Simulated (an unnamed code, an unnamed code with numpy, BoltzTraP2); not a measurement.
# NaLaS2: deformation potentials from strained cells, part 2 of 2

Aim: how do the band edges of NaLaS2 move and split under small strains? The cell was relaxed beforehand at this level; its volume lies 6.4 % under that of the starting entry.

unnamed code; DFT LDA, scalar-relativistic, plane waves, PAW.

So far. Step 5 (Strained cell: uniform, -0.5 %): The pressure is 0.75 GPa.

### Step 9. Strained cell: along z, -0.5 %

The same strain reversed: the difference of the two runs gives the linear term.

The cell differs from the one that the last finished run ended in (a 6.851 → 6.792 Å, b 6.851 → 6.792 Å, c 6.851 → 6.792 Å, α 35.3 → 35.6°, β 35.3 → 35.6°, γ 35.3 → 35.6°).

File input.yaml:

```yaml
crystal:
  lattice:
    - [2.076206865, 1.1986985924, 6.3543401402]
    - [-2.076206865, 1.1986985924, 6.3543401402]
    - [0.0, -2.3973971848, 6.3543401402]
  atoms:
    - { symbol: Na, position: [0.5, 0.5, 0.5] }
    - { symbol: La, position: [1.0, 0.0, 0.0] }
    - { symbol: S, position: [0.7464503156, 0.7464503156, 0.7464503156] }
    - { symbol: S, position: [0.2535496844, 0.2535496844, 0.2535496844] }
kpoints:
  mp_grid: { grid: [6, 6, 6] }
hamiltonian:
  xc: lda
scf:
  occupations: { method: gaussian, width: 0.01 }
  n_extra_bands: 7
output:
  forces: true
  stress: true
  eigenvalues: true
  eigenstates:
    kpoints:
      - [0.0, 0.5, 0.5]
      - [0.5, 0.0, 0.5]
      - [0.5, 0.5, 0.0]
      - [0.000639745, -0.079826654, 0.080284216]
      - [0.000639745, 0.080284216, -0.079826654]
      - [-0.079826654, 0.000639745, 0.080284216]
      - [0.080284216, 0.000639745, -0.079826654]
      - [-0.079826654, 0.080284216, 0.000639745]
      - [0.080284216, -0.079826654, 0.000639745]
  write_potential: true
  volumetric_format: npy
relax:
  adjacent_minimum: "off"
  f_tol: 0.002
  max_steps: 30
```

Started as:

```
dft run input.yaml --threads 2 --pin off --max-ram 5120MiB --backend cpu --events-out ev --progress --plain --runs-dir out
```

Numbers of over 12 decimals in the logs are rounded to 6 here.

The program printed:

```text
[...]
Crystal: 4 atoms, lattice volume = 94.886 Å³
Basis set: ecut = 420 eV, 1821 PW (Γ), FFT grids on a1−a2, a2, −a2+a3
Bands: 23, of which v1, the nominal top of the filled ones, is band 16 counted from 1 (15 counted from 0)
Symmetry: 12 space group operations
[...]
k-points: 32 of 216
[...]
--- Relaxed structure (4 steps of the walk, 3 accepted, 0 SCFs on fresh bases) ---
  F+E_penalty+E_count = -9289.27755217 eV   max|allowed force component| = 1.090e-4 eV/Å
  atoms:
    - { symbol: Na, position: [0.5, 0.5, 0.5] }
    - { symbol: La, position: [1.0, 0.0, 5.551115123125783e-17] }
    - { symbol: S, position: [0.746674, 0.746674, 0.746674] }
    - { symbol: S, position: [0.253326, 0.253326, 0.253326] }
[key lines of the parts left out:]
SCF converged after 3 iterations
Free energy (F): -9289.277552 eV
Fermi energy:    6.986672 eV
P = ⅓ Tr σ = 0.1832 GPa (1.832 kbar)
```

It took 6.5 s on 2 threads of Arm Neoverse V2, shared host; peak memory 0.39 GiB; 13 s of CPU time.

From the run's Fermi level; bands 1 to 16 are filled. Levels at the listed points:

```csv
k1,k2,k3,band 14 (eV),band 15 (eV),band 16 (eV),band 17 (eV),band 18 (eV),band 19 (eV)
0,0.5,0.5,-2.045,-1.672,-1.573,1.162,2.48,2.594
0.5,0,0.5,-2.045,-1.672,-1.573,1.162,2.48,2.594
0.5,0.5,0,-2.045,-1.672,-1.573,1.162,2.48,2.594
6.00e-4,-0.0798,0.0803,-1.81,-1.446,-1.154,2.115,2.508,2.732
6.00e-4,0.0803,-0.0798,-1.81,-1.446,-1.154,2.115,2.508,2.732
-0.0798,6.00e-4,0.0803,-1.81,-1.446,-1.154,2.115,2.508,2.732
0.0803,6.00e-4,-0.0798,-1.81,-1.446,-1.154,2.115,2.508,2.732
-0.0798,0.0803,6.00e-4,-1.81,-1.446,-1.154,2.115,2.508,2.732
0.0803,-0.0798,6.00e-4,-1.81,-1.446,-1.154,2.115,2.508,2.732
```

### Step 10. Deformation potentials

Levels of different cells share no zero. Differences between bands need none; single edges are taken against a deep semicore band.

This step: DFT LDA, scalar-relativistic, plane waves, PAW (unnamed code with numpy post-processing).

This step gave:

- modulus for uniform scaling (Voigt): 47.8 GPa
- conduction volume potential: 5.93 eV, from the deepest semicore band
- valence volume potential: 3.103 eV, from the deepest semicore band
- longitudinal constants: 101.3, 101.3, 52.5 GPa, along x, y and z of the run's Cartesian frame, ions relaxed
- effective acoustic potentials: 5.71, 3.01 eV, electrons and holes, as the scattering model takes them: the volume part, with a shear part where a uniaxial potential or b and d were obtained; below cubic symmetry the r.m.s. over the strain directions that were run, each counted once
- bulk modulus: 42.8 GPa
- volume deformation potential of the gap: 2.826 eV, dE_gap/dlnV
- pressure coefficient of the gap: -64.8 meV/GPa

Central differences at +-0.005; hydro per unit volume strain; mean over a degenerate set; potential at the nuclei: smooth potential under a Gaussian of 0.2 Å, mean over atoms; neither reference gives absolute potentials. Deformation, by row:

```csv
strain,band,point,kx (Å⁻¹),ky (Å⁻¹),kz (Å⁻¹),"dE/d(strain), from the electrostatic potential at the nuclei (eV)",the same from the deepest semicore band (eV),lowest branch less the mean (eV),highest branch less the mean (eV)
hydro,conduction,F,0.757,0.437,-0.328,-,5.93,-,-
hydro,valence,Γ-S_0 0.23,0.122,-0.209,0,-,3.103,-,-
xx,conduction,F,0.757,0.437,-0.328,-,6.467,-,-
xx,conduction,F,0,-0.874,-0.328,-,8.091,-,-
xx,valence,Γ-S_0 0.23,0.122,-0.209,0,-,4.054,-,-
xx,valence,Γ-S_0 0.23,-0.121,0.21,0,-,4.057,-,-
xx,valence,Γ-S_0 0.23,-0.242,-0.001,0,-,4.093,-,-
zz,conduction,F,0.757,0.437,-0.328,-,3.945,-,-
zz,valence,Γ-S_0 0.23,0.122,-0.209,0,-,1.244,-,-
```

One per cent more volume, by uniform scaling, moves the gap of 2.33 eV by +28 meV.

### Step 11. What came out

```yaml
modulus_for_uniform_scaling_voigt: 47.8 GPa
conduction_volume_potential: 5.93 eV, from the deepest semicore band
valence_volume_potential: 3.103 eV, from the deepest semicore band
longitudinal_constants: 101.3, 101.3, 52.5 GPa, along x, y and z of the run's Cartesian frame, ions relaxed
effective_acoustic_potentials: 5.71, 3.01 eV, electrons and holes, as the scattering model takes them: the volume part, with a shear part where a uniaxial potential or b and d were obtained; below cubic symmetry the r.m.s. over the strain directions that were run, each counted once
bulk_modulus: 42.8 GPa
volume_deformation_potential_of_the_gap: 2.826 eV, dE_gap/dlnV
pressure_coefficient_of_the_gap: -64.8 meV/GPa
```

In words: The gap changes by 2.83 eV per unit of uniform volume strain, and by -65 meV per GPa of hydrostatic pressure. Uniform shrinking of the cell narrows the gap. Differences between bands need no reference. Shifts of a single edge depend on the reference, and the one used here is not absolute. Spin–orbit coupling is left out, which can shift and split bands of the heavier elements. A valley off the symmetry points is so flat that its masses mean little at room temperature.

[Launcher and loader lines and one remark on files are left out of these logs.]

[Logs are printed without paths, hosts, clocks, repeated set-up lines and the standing remarks that a program may print on its own settings, such as how far it seeks lower states.]

[Hosts, paths, dates, database ids (printed as entryN), source tags and the programs' standing remarks are cut or masked in the printed files.]
